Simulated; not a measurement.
# Dielectric function and optical constants of TiS2, part 2 of 2

What colour and refractive index does TiS2 have at this level of theory? The cell comes from an older database entry, whose edges can differ from later determinations, mostly by under a per cent.

DFT, PBE, plane-wave PAW, default files, scalar-relativistic, independent-particle optical response without local fields.

So far. Step 2 (Ground state and bands): There are states at the Fermi level within the smearing, so the occupations stay smeared and the carriers get a Drude term. The cell is left with a pressure of 0.4 GPa and forces up to 0.13 eV/Å, as it stands unrelaxed at this level.

The database entry behind the starting cell is an old determination (1949), so it need not match the best structure at ambient conditions.

### 3. Spectrum

The spectrum is a sum over vertical transitions between filled and empty bands at the fixed density, so many empty bands are needed.

This step: DFT, PBE, plane-wave PAW, default files, scalar-relativistic, independent-particle optical response without local fields.

input.yaml

```yaml
crystal:
  lattice:
    - [3.412, 0.0, 0.0]
    - [-1.706, 2.9548786777, 0.0]
    - [0.0, 0.0, 5.695]
  atoms:
    - { symbol: Ti, position: [0.0, 0.0, 0.0] }
    - { symbol: S, position: [0.6666666667, 0.3333333333, 0.75] }
    - { symbol: S, position: [0.3333333333, 0.6666666667, 0.25] }
kpoints:
  mp_grid: { grid: [10, 10, 5] }
scf:
  occupations: { method: fermi_dirac, width: 0.05 }
hamiltonian:
  xc: pbe
  pseudopotentials: { kind: paw }
output:
  optics:
    e_range: [0, 22]
    de: 0.05
    sigma: 0.1
    drude_damping: 0.1
    nscf_kmesh: { grid: [15, 15, 8] }
    bands: { spectra_wanted_up_to: 22 }
```

Run with:

```console
$ dft run input.yaml --threads 4 --pin off --max-ram 8192MiB --backend cpu --events-out ev --progress --plain --runs-dir out
```

Numbers of over 12 decimals in the logs are rounded to 6 here.

The program printed:

```text
[...]
Crystal: 3 atoms, lattice volume = 57.417 Å³
Basis set: ecut = 420 eV, 1123 PW (Γ)
Bands: 16, of which v1, the nominal top of the filled ones, is band 12 counted from 1 (11 counted from 0)
Symmetry: 12 space group operations
[...]
k-points: 58 of 500
[...]
SCF iter   1: F=—  HF=-4307.667457 eV  |F-HF|=—  |Δ(HF+E_count)|=         —  Δρ=3.49e-3  dr2=1.22e-2  ethr=1.77e-3  ⟨swp⟩=5.0  Hψ=5024  notcnv=0
[...]
SCF iter  10: F=-4307.666167 eV  HF=-4307.666167 eV  |F-HF|=1.82e-12  |Δ(HF+E_count)|=  1.73e-11  Δρ=4.51e-8  dr2=1.63e-12  ethr=1.00e-12  ⟨swp⟩=2.1  Hψ=1869  notcnv=0
SCF 1 converged in 10 iterations: F = -4307.666167 eV  dr2 = 1.63e-12
[...]
NSCF: frozen V_eff on 192 k-points
output.optics: what the bands over the 49 summed would add to eps1, eps2 and the energy-loss function is held between a lower and an upper bound (7 Lanczos steps). eps1, eps2 and their loss function (loss_summed_bands) are given on every row as the summed bands alone make them. Along an axis, on a row where the two bounds hold the loss function to about 1 % of the greater of itself and 0.5 % of |1/eps|, its cell (loss_completed) is given, with the completed eps1 and eps2 that it is formed of (a cell that is left empty reads nan in the table and null in the record). The two bounds hold it so along every axis on all 440 rows up to 22.000 eV. [rest of the remark cut]
SCF converged after 10 iterations
Free energy (F): -4307.666167 eV
[...]
Internal energy: -4307.661562 eV  (E = F + TS)
E sigma→0 (E₀):  -4307.663864 eV
Entropy (-TS):   -0.004605 eV (-1.535 meV/atom)
Fermi energy:    7.800698 eV
[...]
--- Band table (eV; the first three rows and the last of 58) ---
  k-point 0: bands = [... 8 lower, 5.0300, 7.7732, 7.8691, 7.8691, 8.2936, 8.2936, 8.7094, 11.2388]
  k-point 1: bands = [... 8 lower, 5.0451, 6.9426, 7.8061, 7.8061, 8.2881, 8.2881, 9.0519, 11.3414]
  k-point 2: bands = [... 8 lower, 5.0703, 5.6774, 7.7091, 7.7091, 8.2776, 8.2776, 9.2723, 11.5084]
  k-point 57: bands = [... 8 lower, 4.1608, 4.8767, 5.5650, 5.6379, 8.9115, 9.2174, 9.4075, 11.1076]
```

Elapsed: 2.5 min, on 4 threads of Intel Xeon 6975P-C (Granite Rapids), shared host; peak memory 1.7 GiB.

Numbers from this step:

| Property | Result |
| --- | --- |
| main peak of the optical conductivity above 1 eV, first axis | 9.962 eV |
| Drude plasma energy, first axis | 1.197 eV |
| bands summed | 49 |
| spectra valid up to | 32.00 eV |
| program's estimate of the k-sum error in Im epsilon | 0.02 % |
| electrons in the f-sum | 17.75 |

The Im ε by photon energy; read off at these points:

```
photon energy (eV)  E ∥ x or y  E ∥ z
              0.50        6.39  0.766
              1.00        14.8   9.23
              1.30        20.7   12.6
              1.50        30.0   10.6
              2.00        16.9   5.96
              2.50        5.62   3.94
              3.00        8.11   3.88
              3.50        10.8   7.50
              4.00        10.8   12.4
              4.10        10.9   13.0
              4.35        12.2   11.2
              4.50        11.6   10.4
              5.00        8.14   9.60
              5.50        5.60   6.17
              6.00        5.16   5.73
              6.50        2.78   3.88
              7.00        1.29   2.76
              7.50        1.55   3.21
              8.00        1.88   3.49
              8.50        2.73   4.02
              9.00        4.31   6.76
              9.50        5.12   5.13
             10.00        5.64   4.83
             10.50        3.94   3.54
             11.00        4.42   4.95
             11.50        3.85   4.73
             12.00        3.28   3.35
             12.50        2.94   3.18
             13.00        2.53   2.41
             13.50        2.48   2.43
             14.00        1.92   1.69
             14.50        1.45   1.13
             15.00        1.13  0.947
             15.50       0.882  0.816
             16.00       0.664  0.683
             16.50       0.625  0.614
             17.00       0.549  0.534
             17.50       0.501  0.563
             18.00       0.395  0.555
             18.50       0.298  0.349
             19.00       0.217  0.225
             19.50       0.192  0.174
             20.00       0.188  0.163
             20.50       0.165  0.145
             21.00       0.163  0.115
             21.50       0.132  0.132
             22.00       0.119  0.122
```

Table of Re ε by photon energy:

```
photon energy (eV)  E ∥ x or y    E ∥ z
               0.5        27.6     12.7
               1.0        22.1     16.5
               1.5        16.7     6.94
               2.0       -8.05     5.45
               2.5        1.67     6.59
               3.0        6.32     8.99
               3.5        5.87     12.4
               4.0        2.48     7.54
               4.5     -0.0777     3.25
               5.0       -3.09  -0.0595
               5.5       -2.59    -1.18
               6.0       -2.16   -0.587
               6.5       -2.25   -0.218
               7.0      -0.826    -0.38
               7.5       0.889     1.39
               8.0        2.12     2.26
               8.5        2.77     2.94
               9.0        2.79     2.17
               9.5        1.92    0.533
              10.0      0.0574    -1.07
              10.5      -0.510   -0.396
              11.0      -0.334    0.450
              11.5      -0.792    -1.47
              12.0       -1.26    -1.19
              12.5       -1.65    -1.95
              13.0       -1.19    -1.63
              13.5       -1.33    -1.60
              14.0       -1.78    -1.93
              14.5       -1.57    -1.63
              15.0       -1.29    -1.14
              15.5       -1.11    -1.02
              16.0      -0.901   -0.788
              16.5      -0.714   -0.699
              17.0      -0.612   -0.520
              17.5      -0.511   -0.414
              18.0      -0.456   -0.437
              18.5      -0.349   -0.413
              19.0      -0.222   -0.287
              19.5     -0.0917   -0.128
              20.0     -0.0211  -0.0390
              20.5      0.0602   0.0477
              21.0       0.109    0.121
              21.5       0.170    0.204
              22.0       0.230    0.261
```

The loss function −Im 1/ε at q → 0 by energy loss; read off at these points:

| energy loss (eV) | E ∥ x or y | E ∥ z |
| --- | --- | --- |
| 0.50 | 0.00799 | 0.00475 |
| 1.00 | 0.0210 | 0.0259 |
| 1.50 | 0.0255 | 0.0660 |
| 2.00 | 0.0482 | 0.0914 |
| 2.50 | 0.164 | 0.0668 |
| 3.00 | 0.0767 | 0.0405 |
| 3.50 | 0.0713 | 0.0358 |
| 4.00 | 0.0877 | 0.0589 |
| 4.50 | 0.0861 | 0.0878 |
| 5.00 | 0.107 | 0.104 |
| 5.50 | 0.147 | 0.156 |
| 6.00 | 0.165 | 0.173 |
| 6.50 | 0.217 | 0.257 |
| 7.00 | 0.550 | 0.355 |
| 7.15 | 0.894 | 0.415 |
| 7.50 | 0.485 | 0.262 |
| 8.00 | 0.235 | 0.202 |
| 8.50 | 0.181 | 0.162 |
| 9.00 | 0.164 | 0.134 |
| 9.50 | 0.171 | 0.193 |
| 10.00 | 0.177 | 0.197 |
| 10.50 | 0.250 | 0.279 |
| 11.00 | 0.225 | 0.200 |
| 11.50 | 0.249 | 0.193 |
| 12.00 | 0.266 | 0.265 |
| 12.50 | 0.259 | 0.229 |
| 13.00 | 0.324 | 0.285 |
| 13.50 | 0.312 | 0.287 |
| 14.00 | 0.280 | 0.257 |
| 14.50 | 0.318 | 0.288 |
| 15.00 | 0.385 | 0.430 |
| 15.50 | 0.439 | 0.478 |
| 16.00 | 0.530 | 0.628 |
| 16.50 | 0.695 | 0.709 |
| 17.00 | 0.812 | 0.961 |
| 17.50 | 0.978 | 1.15 |
| 18.00 | 1.08 | 1.11 |
| 18.50 | 1.41 | 1.19 |
| 19.00 | 2.25 | 1.69 |
| 19.50 | 4.24 | 3.73 |
| 20.00 | 5.26 | 5.79 |
| 20.20 | 5.77 | 6.47 |
| 20.30 | 5.70 | 6.59 |
| 20.50 | 5.34 | 6.21 |
| 21.00 | 4.24 | 4.13 |
| 21.50 | 2.85 | 2.24 |
| 22.00 | 1.77 | 1.47 |

The refractive index n and extinction k by photon energy:

```csv
photon energy (eV),"n, E ∥ x or y","k, E ∥ x or y","n, E ∥ z","k, E ∥ z"
1,4.93,1.50,4.20,1.10
2,2.31,3.66,2.60,1.15
3,2.88,1.41,3.06,0.634
4,2.61,2.08,3.32,1.87
5,1.68,2.43,2.18,2.20
6,1.31,1.97,1.61,1.78
7,0.593,1.09,1.10,1.26
8,1.57,0.597,1.79,0.975
9,1.99,1.08,2.15,1.57
10,1.69,1.67,1.39,1.73
11,1.43,1.54,1.65,1.50
12,1.06,1.54,1.09,1.54
13,0.897,1.41,0.800,1.51
14,0.647,1.48,0.564,1.5
15,0.461,1.22,0.413,1.15
16,0.331,1.01,0.357,0.957
17,0.324,0.847,0.336,0.795
18,0.271,0.728,0.367,0.756
19,0.210,0.516,0.197,0.571
20,0.290,0.324,0.254,0.322
21,0.391,0.209,0.379,0.151
22,0.495,0.120,0.524,0.116
```

The reflectivity at normal incidence has structure finer than the step of the table below, so its rows give means over 0.5 eV, whole bins alone (the curve runs from 0.3 to 22 eV). Peaks (eV: height): E ∥ x or y 1.95: 62.7, 4.90: 49.2, 6.45: 47.9, 10.15: 34.2, 15.90: 53.2; E ∥ z 1.25: 41.2, 4.80: 41.8, 6.85: 31.9, 9.95: 36.2, 14.60: 56.8, 19.00: 55.2.

Reflectivity at normal incidence against photon energy; means over each step:

```csv
photon energy (eV),E ∥ x or y (%),E ∥ z (%)
1.0,47.9,40.3
1.5,54.8,37.0
2.0,58.5,27.5
2.5,31.1,24.2
3.0,32.0,27.7
3.5,37.6,35.3
4.0,40.5,40.0
4.5,45.4,39.8
5.0,48.7,41.6
5.5,44.6,37.6
6.0,42.5,35.1
6.5,45.7,29.6
7.0,32.1,24.3
7.5,8.96,16.3
8.0,9.61,17.2
8.5,14.3,20.1
9.0,20.8,29.7
9.5,25.6,30.8
10.0,32.2,35.2
10.5,30.5,28.6
11.0,29.9,28.0
11.5,32.7,37.0
12.0,35.0,36.0
12.5,38.6,41.3
13.0,36.2,41.8
13.5,37.2,42.6
14.0,46.0,51.3
14.5,49.1,55.3
15.0,50.1,51.1
15.5,51.2,50.3
16.0,51.8,48.1
16.5,48.0,47.4
17.0,47.3,44.3
17.5,46.2,38.8
18.0,49.0,41.1
18.5,51.2,50.1
19.0,50.9,54.5
19.5,42.4,48.4
20.0,34.2,38.8
20.5,26.0,29.3
21.0,20.7,20.8
21.5,16.1,13.6
```

Optical constants at common wavelengths, from n + ik = √ε:

```
wavelength (nm)  n xy   k xy  R (%) xy  1/α xy   n z    k z  R (%) z   1/α z
           1550  5.03  1.457      47.7   85 nm  4.27  0.616     39.3  200 nm
            800  4.84  3.131      55.9   20 nm  3.03  1.650     36.1   39 nm
            633  2.60  3.856      62.6   13 nm  2.61  1.192     27.8   42 nm
            450  2.65  1.119      27.3   32 nm  2.87  0.617     25.2   58 nm
            405  2.91  1.447      33.0   22 nm  3.12  0.646     28.2   50 nm
            365  3.01  1.684      36.3   17 nm  3.50  0.821     33.1   35 nm
            193  0.89  1.798      47.8  8.5 nm  1.35  1.520     31.1   10 nm
```

A polished face would reflect 40 % of daylight and look orange (CIE x = 0.370, y = 0.363 under D65).

### 4. Outcome

| Item | Value |
| --- | --- |
| gap on the path | 0 eV |
| main peak of the optical conductivity above 1 eV, first axis | 9.96 eV |
| Drude plasma energy, first axis | 1.20 eV |

At this level (PBE, independent particles) TiS2 is a semimetal or has a tiny gap, with few carriers whose number hangs on mesh and smearing, and a Drude plasma energy of 1.2 eV along x, 1.2 eV along y and 0.9 eV along z; it reflects 47 % at 550 nm for E ∥ x. Along x the bare Drude plasma energy is 1.2 eV; Re ε first rises through zero at 0.22 eV, far lower, because interband transitions screen the carriers. Im ε is 13 there, so the loss peak at that energy is weak. A polished face would reflect 40 % of daylight and look orange (CIE x = 0.370, y = 0.363 under D65). In the base run ε includes the program's bounded estimate of what the bands above those summed add. The carriers' damping of 0.1 eV is typed, not computed; at 0.8 eV the carriers give 2 % of Im ε along the first axis; the rest comes from the sum over bands, which at low energy also holds close bands and the noise of the mesh. The run has no spin polarisation; magnetic order or correlation, untested here, could change the spectrum. Bands touch or overlap by little at this level, so the carriers are few and their weight hangs on smearing, mesh and functional. The Fermi-Dirac width of 0.05 eV acts as an electron temperature of 580 K in the carriers' term.

[Logs are printed without paths, hosts, clocks, repeated set-up lines and the standing remarks that a program may print on its own settings, such as how far it seeks lower states.]

[Hosts, paths, dates, database ids (printed as entryN), source tags and the programs' standing remarks are cut or masked in the printed files.]
